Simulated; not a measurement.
Wanted: a large anisotropy of ε∞ with the onset over 2 eV, as computed with an electronic-structure code, r2SCAN, independent particles, without spin-orbit coupling.

Problem. Which candidate fits best?
A. NaCl (Fm-3m)
B. BaTiO3 (P4mm)
C. ZnSe (F-43m)
D. RbBr (Fm-3m)
E. GaCuSe2 (I-42d)

Solution. B. BaTiO3: onset 2.45 eV, n(1550 nm) = 2.46, ε∞ 5.94/5.79; ZnSe: onset 1.91 eV, n(1550 nm) = 2.59, ε∞ 6.56; RbBr: onset 4.97 eV, n(1550 nm) = 1.63, ε∞ 2.64; NaCl: onset 5.94 eV, n(1550 nm) = 1.61, ε∞ 2.58; GaCuSe2: onset 0.86 eV, n(1550 nm) = 3.25, ε∞ 9.45/9.42. Onset means α over 10⁴ cm⁻¹ along the first axis, or the direct gap if that lies higher, at a semilocal gap, which is as a rule too small; an indirect gap lets a real crystal absorb weakly lower down.

Measured cost of this study's runs, whether or not they are used above, on shared hosts:

| run | level | formula | atoms | k-mesh | cutoff | dense mesh | hardware | wall time |
| --- | --- | --- | --- | --- | --- | --- | --- | --- |
| SCF and bands | PBE | ZnSe | 2 | 7×7×7 | 420 eV | – | 4 threads of Arm Neoverse V1 | 1.4 s |
| SCF and optical response | r2SCAN | ZnSe | 2 | 7×7×7 | 500 eV | 8×8×8 | 4 threads of Arm Neoverse V1 | 12 s |
| SCF and bands | PBE | BaTiO3 | 5 | 6×6×6 | 420 eV | – | 4 threads of Intel Xeon Platinum 8559C (Emerald Rapids) | 2.2 s |
| SCF and optical response | r2SCAN | BaTiO3 | 5 | 6×6×6 | 500 eV | 6×6×6 | 4 threads of Intel Xeon Platinum 8559C (Emerald Rapids) | 26 s |
| SCF and bands | PBE | RbBr | 2 | 6×6×6 | 420 eV | – | 4 threads of Intel Xeon 6975P-C (Granite Rapids) | 0.54 s |
| SCF and optical response | r2SCAN | RbBr | 2 | 6×6×6 | 500 eV | 8×8×8 | 4 threads of Intel Xeon 6975P-C (Granite Rapids) | 5.5 s |
| SCF and bands | PBE | NaCl | 2 | 7×7×7 | 420 eV | – | 4 threads of Arm Neoverse V2 | 0.51 s |
| SCF and optical response | r2SCAN | NaCl | 2 | 7×7×7 | 500 eV | 8×8×8 | 4 threads of Arm Neoverse V2 | 4.8 s |
| SCF and bands | PBE | GaCuSe2 | 8 | 6×6×6 | 420 eV | – | 4 threads of Intel Xeon Platinum 8488C (Sapphire Rapids) | 14 s |
| SCF and optical response | r2SCAN | GaCuSe2 | 8 | 6×6×6 | 500 eV | 6×6×6 | 4 threads of Intel Xeon Platinum 8488C (Sapphire Rapids) | 4.3 min |
